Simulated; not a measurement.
# Li_Zn (−1) in a 72-atom cell of ZnO (P6_3mc), part 2 of 2

Wanted: the geometry of Li_Zn at charge −1 in ZnO (P6_3mc), and the states that it brings. We take a cell of 72 host atoms with 1 Zn taken out and 1 Li put in.

Plane-wave PAW DFT, r2SCAN; relaxation and single points of a defect supercell at fixed charge in a uniform background.

So far: The structure; Geometry, r2SCAN.

## 3. Single point

Level of this step: plane-wave PAW DFT, r2SCAN; single point of a charged defect supercell on the structure relaxed with r2SCAN; PAW set soft_1.

The relaxed structure is kept and the sampling changed to a 2×2×2 shifted mesh. This run also reports how far each state near the gap is spread.

The sampling is now a 2×2×2 shifted mesh.

Contents of qm1.point/input.yaml:

```yaml
crystal:
  checkpoint: "../qm1.relax.run"
  host: checkpoint
total_charge: -1
basis:
  ecutwfc: 500
  xc_grid: 2
hamiltonian:
  xc: r2scan
  pseudopotentials: { kind: paw, paw: { folder: soft_1 } }
kpoints:
  mp_grid: { grid: [2, 2, 2], shift: [0.5, 0.5, 0.5] }
scf:
  occupations: { method: fermi_dirac, width: 0.01 }
  max_iter: 100
output:
  forces: true
  eigenvalues: true
  charged_corrections:
    epsilon: [5.3, 5.3, 5.34]
    static_epsilon: [10.07, 10.07, 10.93]
    defect_position: [0.444444, 0.555556, 0.500209]
  eigenstates: { localisation: true }
  populations: true
  band_densities: [{ bands: [v1, v1] }, { bands: [c1, c1] }]
  write_density: true
  write_potential: true
  volumetric_format: npy
checkpoint:
  read: "../qm1.relax.run"
  write: "../qm1.point.run"
  compress: false
  write_wavefunctions: false
  write_every: 100000
```

Run with:

```bash
dft run input.yaml --threads 4 --pin off --max-ram 15073MiB --backend cpu --events-out ev --progress --plain --runs-dir out
```

Numbers of over 12 decimals in the logs are rounded to 6 here.

The log of the run:

```text
[...]
crystal.checkpoint: the structure is that of <dir>, a `relax` run, at its step 6: its result, under r2scan at a charge of -1 e; 72 atoms read, 0 with a starting moment; crystal.structure_sha256 for this input is
[...]
Crystal: 72 atoms, lattice volume = 850.248 Å³
Basis set: ecut = 500 eV, 21561 PW (Γ), exchange–correlation on 144×144×160 points (8 copies of the dense FFT grid, shifted against one another)
Bands: 392, of which v1, the nominal top of the filled ones, is band 320 counted from 1 (319 counted from 0)
Symmetry: 1 space group operations
[...]
k-points: 4 of 8 (time reversal used)
[...]
Stability of the state it starts from, as read at its close in the unpolarized treatment: not read negative (Ritz values of 1 − χ₀K, real part plus size of imaginary part, from 1.0 to 1.1, by its mixing steps under no symmetry)
[...]
SCF iter   7: F=-137089.630419 eV  HF=-137089.630419 eV  |F-HF|=6.57e-8  |Δ(HF+E_count)|=   2.63e-8  Δρ=3.85e-6  dr2=9.80e-8  dr2_τ=7.42e-9  ethr=1.56e-11  ⟨swp⟩=6.0  Hψ=10129  notcnv=0
SCF 1 converged in 7 iterations: F = -137089.630419 eV  dr2 = 9.80e-8
[...]
SCF converged after 7 iterations
Free energy (F): -137089.630419 eV
[...]
Internal energy: -137089.630419 eV  (E = F + TS)
E sigma→0 (E₀):  -137089.630419 eV
Fermi energy:    7.743788 eV
[...]
--- Forces (eV/Å), atoms counted from 1 ---
  atom   1  Zn    -0.01114421     0.00595080     0.00251463
  atom   2  Zn     0.01576268    -0.00446533     0.01441367
  [... 6 atoms left out ...]
  atom   9  Zn    -0.01600123     0.00664071    -0.00216277
  [... 1 atom left out ...]
  atom  11  O      0.00851137    -0.02249379     0.01926936
  [... 1 atom left out ...]
  atom  13  Zn    -0.01286187     0.00571739     0.01611585
  [... 19 atoms left out ...]
  atom  33  Zn    -0.01378799     0.00325178     0.00355949
  [... 1 atom left out ...]
  atom  35  O      0.00113934     0.00172720    -0.00011410
  [... 2 atoms left out ...]
  atom  38  Li    -0.01625211     0.00697771    -0.01967101
  [... 1 atom left out ...]
  atom  40  O      0.00127929     0.00130283    -0.00556520
  atom  41  Zn    -0.01671778     0.00983887    -0.00427993
  [... 1 atom left out ...]
  atom  43  O      0.02299444     0.00269097     0.02329479
  [... 1 atom left out ...]
  atom  45  Zn    -0.01415499     0.00793416     0.01486374
  [... 27 atoms left out ...]
  max |Σ_I F_I| component: 1.01e-2 eV/Å
[...]
F Makov-Payne    = n/a  (the rows are of the electrons' constant alone; dft place-levels tells what screens the charge)
[...]
--- Band table (eV) ---
[...]
[... further k-points left out ...]
--- Löwdin populations: 72 sites ---
  site symbol       q [e]
     0     Zn     10.5234
     1     Zn     10.5219
  [... 6 atoms left out ...]
     8     Zn     10.5221
  [... 1 atom left out ...]
    10      O      7.3086
  [... 1 atom left out ...]
    12     Zn     10.5194
  [... 19 atoms left out ...]
    32     Zn     10.5222
  [... 1 atom left out ...]
    34      O      7.3090
  [... 2 atoms left out ...]
    37     Li      2.3098
  [... 1 atom left out ...]
    39      O      7.3098
    40     Zn     10.5221
  [... 1 atom left out ...]
    42      O      7.3087
  [... 1 atom left out ...]
    44     Zn     10.5194
  [... 27 atoms left out ...]
  spilling = 0.009288 (of n_electrons = 640.000000)
--- Band densities, each state counted as filled ---
  window                                       electrons  max residual (eV)  cut levels
  bands: [v1, v1]                               2.000000             1.4e-9           0
  bands: [c1, c1]                               2.000000             2.7e-5           0
```

Elapsed: 2.5 min, on 4 threads of Arm Neoverse V2, shared host; peak memory 7.3 GiB; 10 min of CPU time.

Under r2SCAN at a 2×2×2 shifted mesh the largest force component on this structure is 0.02 eV/Å.

States next to the filling edge at the first k-point, on the run's own zero (eigenstates.tsv). The participation number counts the atoms that a state is spread over, of 72; bands count from 0.

| spin | band | energy (eV) | occupation | participation | largest share on | share |
| --- | --- | --- | --- | --- | --- | --- |
| both | 314 | 6.303 | 2.00 | 56.0 | O40 | 0.05 |
| both | 315 | 6.324 | 2.00 | 47.7 | O43 | 0.04 |
| both | 316 | 6.338 | 2.00 | 51.5 | O11 | 0.04 |
| both | 317 | 6.365 | 2.00 | 46.6 | O11 | 0.06 |
| both | 318 | 6.487 | 2.00 | 52.1 | O40 | 0.04 |
| both | 319 | 6.563 | 2.00 | 48.9 | O35 | 0.05 |
| both | 320 | 9.394 | 0.00 | 70.3 | O55 | 0.02 |
| both | 321 | 10.227 | 0.00 | 59.0 | O63 | 0.02 |
| both | 322 | 10.319 | 0.00 | 58.3 | Zn34 | 0.03 |
| both | 323 | 10.563 | 0.00 | 68.2 | O55 | 0.02 |
| both | 324 | 11.148 | 0.00 | 56.6 | O27 | 0.03 |

Under r2SCAN at the first k-point of a 2×2×2 shifted mesh, the highest filled state is spread over 49 of 72 atoms, and the lowest empty one, 2.83 eV above it, is spread over 70 of 72 atoms.

Löwdin populations of the atoms near the centre, and their excess over far atoms of the same element, which can also hold differences between inequivalent host sites (the log counts sites from 0):

| atom | distance from the centre (Å) | electrons | excess |
| --- | --- | --- | --- |
| Li38 | 0.01 | 2.310 | - |
| O11 | 1.96 | 7.309 | -0.012 |
| O35 | 1.97 | 7.309 | -0.012 |
| O43 | 1.98 | 7.309 | -0.012 |
| O40 | 1.98 | 7.310 | -0.011 |
| Zn9 | 3.15 | 10.522 | 0.000 |
| Zn13 | 3.15 | 10.519 | -0.003 |
| Zn41 | 3.16 | 10.522 | 0.000 |

Smooth density of the highest filled band in the ac plane at fractional y = 0.556, through the centre, with atoms of Zn and O and Li within 0.45 Å of it.

Ten steps, logarithmic in the rise over the least value, from '0' (-0.01 × 1e-2 Å⁻³) to '9' (8.98 × 1e-2 Å⁻³), each cell a mean:
```
014530111115641121014530111
100000122100000121100000111
000000011000000011000000010
000000000000000000000000000
000000010000000010000000000
122121111122122121122121011
256664111257774111257664100
368874101368885200268874200
133342000234343100134242100
000000000010000000000000000
023431000000000000123431000
148973122110011221159962111
137862344320012343247851233
201101344320012444210001233
100001222210001222100000122
000000000000000000000000000
000000000000000000000000000
011121010011011010011011000
246663100246663100246653100
257774100268874100257774100
133232000134343100133232100
000000000000000000000000000
002210000011210000011210000
026741000026751000026741000
```
Columns run along a (9.7 Å), rows up along c (10.4 Å). Atoms in or near the plane, at fractional coordinates: Zn at (0.11, 0.00), O at (0.11, 0.19), Zn at (0.12, 0.50), O at (0.11, 0.69), Zn at (0.45, 0.00), O at (0.45, 0.19), Li at (0.45, 0.50), O at (0.45, 0.69), Zn at (0.78, 0.00), O at (0.78, 0.19), Zn at (0.77, 0.50), O at (0.78, 0.69).

Smooth density of the lowest empty band in the ac plane at fractional y = 0.556, through the centre, with atoms of Zn and O and Li within 0.45 Å of it.

Ten steps, logarithmic in the rise over the least value, from '_' (0.03 × 1e-2 Å⁻³) to '@' (3.51 × 1e-2 Å⁻³), each cell a mean:
```
::----==----::....::--==++----::....::----==----::....
::--======--......::--======--::....::--======--::....
--========--::::::::--======--::::::::--======--::::::
--------------------------------------------======----
==--::::::--======--..______::--====----::::::--==++==
--..====::::--====::..++**==..--====--..--++--::======
..++%%@@##::::----..++@@@@##--::----::==%%@@##--::==--
..++%%@@##::::----..==%%%%##--::----..==%%@@##--::----
::::++**==..::--::::::==++--::::----::::++**==..::----
--::::::::------::::..::::::::::------::::::::--------
====------==----::::..______..::::------::----====----
----==**------::::..__..::__....::::----==**--==--::::
::::--==::::::::::..________........::::--==::--::....
..--------::..........____............::------::......
::----==--::....::::::::::::::::....::----==----::....
--------------------::::::::--------------------------
==--::::::--======--::::..::--======----::::::--==++==
--::----::::--====--..::--::::--====--::--==::::==++==
::==%%%%**::--====::==##%%**::--==--::==##%%##::--====
..++@@@@##::::----::++@@@@%%--::----::++%%@@%%--::----
::::****==..------::--**##++::::----::::++**++..::----
--::::..::----==----::....::::--====----::..::--======
====------======--====::::--====--======----==========
==--++**--==--::------==**--==--::------==**--==------
```
Columns run along a (9.7 Å), rows up along c (10.4 Å). Atoms in or near the plane, at fractional coordinates: Zn at (0.11, 0.00), O at (0.11, 0.19), Zn at (0.12, 0.50), O at (0.11, 0.69), Zn at (0.45, 0.00), O at (0.45, 0.19), Li at (0.45, 0.50), O at (0.45, 0.69), Zn at (0.78, 0.00), O at (0.78, 0.19), Zn at (0.77, 0.50), O at (0.78, 0.69).

Valence density in the ac plane at fractional y = 0.556, through the centre, with atoms of Zn and O and Li within 0.45 Å of it. It is the smooth field of the valence electrons, not physical close to the nuclei.

Ten steps, logarithmic in the rise over the least value, from '_' (0 e/Å³) to '@' (29 e/Å³), each cell a mean:
```
..--##%%++::........--##%%**::........--##%%++::......
....::--::............----::............::--::........
______________....______________....______________....
______________________________________________________
______________________________________________________
....----::............----::............::--::........
..--++**++::........--++**++::........--++**++::......
..==****++::..____..--****++::..____..--****++::..____
..::====--..________::====--..______..::====--..______
__..::::..____________......__________..::::..________
__::==++==..__________::--..________..::++++--..______
..--%%@@##::..______..++**==________..==%%@@**::..____
..--##%%**::......____==++--__........==##%%++::......
....::--::........____________..........----::........
______________....______________....______________....
______________________________________________________
______________....______________..________________..__
....::--::............::--::............::--::........
..--++**++::........--++**==::........--++**==::......
..==****++::..____..--****++--..____..==****++::..____
..::====--..______..::==++--..______..::====--..______
__..::::..__________..::::....________..::::..________
__::==++--..________::==++--..________::==++--..______
..==%%@@##::..____..==%%@@**::..____..==%%@@**::..____
```
Columns run along a (9.7 Å), rows up along c (10.4 Å). Atoms in or near the plane, at fractional coordinates: Zn at (0.11, 0.00), O at (0.11, 0.19), Zn at (0.12, 0.50), O at (0.11, 0.69), Zn at (0.45, 0.00), O at (0.45, 0.19), Li at (0.45, 0.50), O at (0.45, 0.69), Zn at (0.78, 0.00), O at (0.78, 0.19), Zn at (0.77, 0.50), O at (0.78, 0.69).

From the caveats of place-levels on the r2SCAN run of this state at a 2×2×2 shifted mesh, each cut to its opening words:

- charge −1: it parts from the run at its places by a charge that spreads by about 3.2 Å along one vector (1.5 Å or more is wide), by its potential at epsilon [5.3, 5.3, [...]

## 4. Summary of results

* charge: −1
* total moment: none, the run has no spin polarisation
* energy gained in the first finished relaxation of this state as set up: 1.17 eV, from the randomly displaced start
* largest displacement from the ideal sites: 0.06 Å
* neighbours of Li38: O 1.97, O 1.97, O 1.97, O 1.98, Zn 3.14, Zn 3.15, Zn 3.15, Zn 3.16, Zn 3.16, Zn 3.16, Zn 3.19, Zn 3.19, Zn 3.19, Zn 3.20 Å
* move of Li38 off its site: 0.01 Å
* highest filled state at the first k-point: spread over 49 of 72 atoms
* lowest empty state at the first k-point: 2.83 eV above it, spread over 70 of 72 atoms

What this shows: At charge −1 the cell relaxes by 1.17 eV from its start (a figure that depends in part on that start) in its first finished relaxation; after the last one (r2SCAN) atoms stand up to 0.06 Å from the ideal sites; at the first k-point the highest filled state is spread over 49 of 72 atoms and the lowest empty one lies 2.83 eV above it. place-levels (r2SCAN) holds charge −1 at 0 μB, and puts (0/−1) at 0.09 eV above the valence top, with a gap of 1.23 eV. The energy fell by 1.169 eV from the randomly displaced start; against the sites as typed, Zn13 ends farthest off, by 0.06 Å, once the mean shift is taken out. Against a neutral run at the same places, place-levels reads the difference in charge as wide (3.20 Å where it is widest against the cell, wide from 1.46 Å); the carrier so read can be that of either run. What this leaves open: r2SCAN makes the gap too small and tends to spread out bound carriers.

[Logs are printed without paths, hosts, clocks, repeated set-up lines and the standing remarks that a program may print on its own settings, such as how far it seeks lower states.]

[Hosts, paths, dates, database ids (printed as entryN), source tags and the programs' standing remarks are cut or masked in the printed files.]

[A defect's name tells the site on which it was built; relaxed atoms can leave that site.]

[For some hosts the program warned that the k-mesh of the response run may be too coarse for force constants and the static dielectric constant; such warnings are not shown here.]
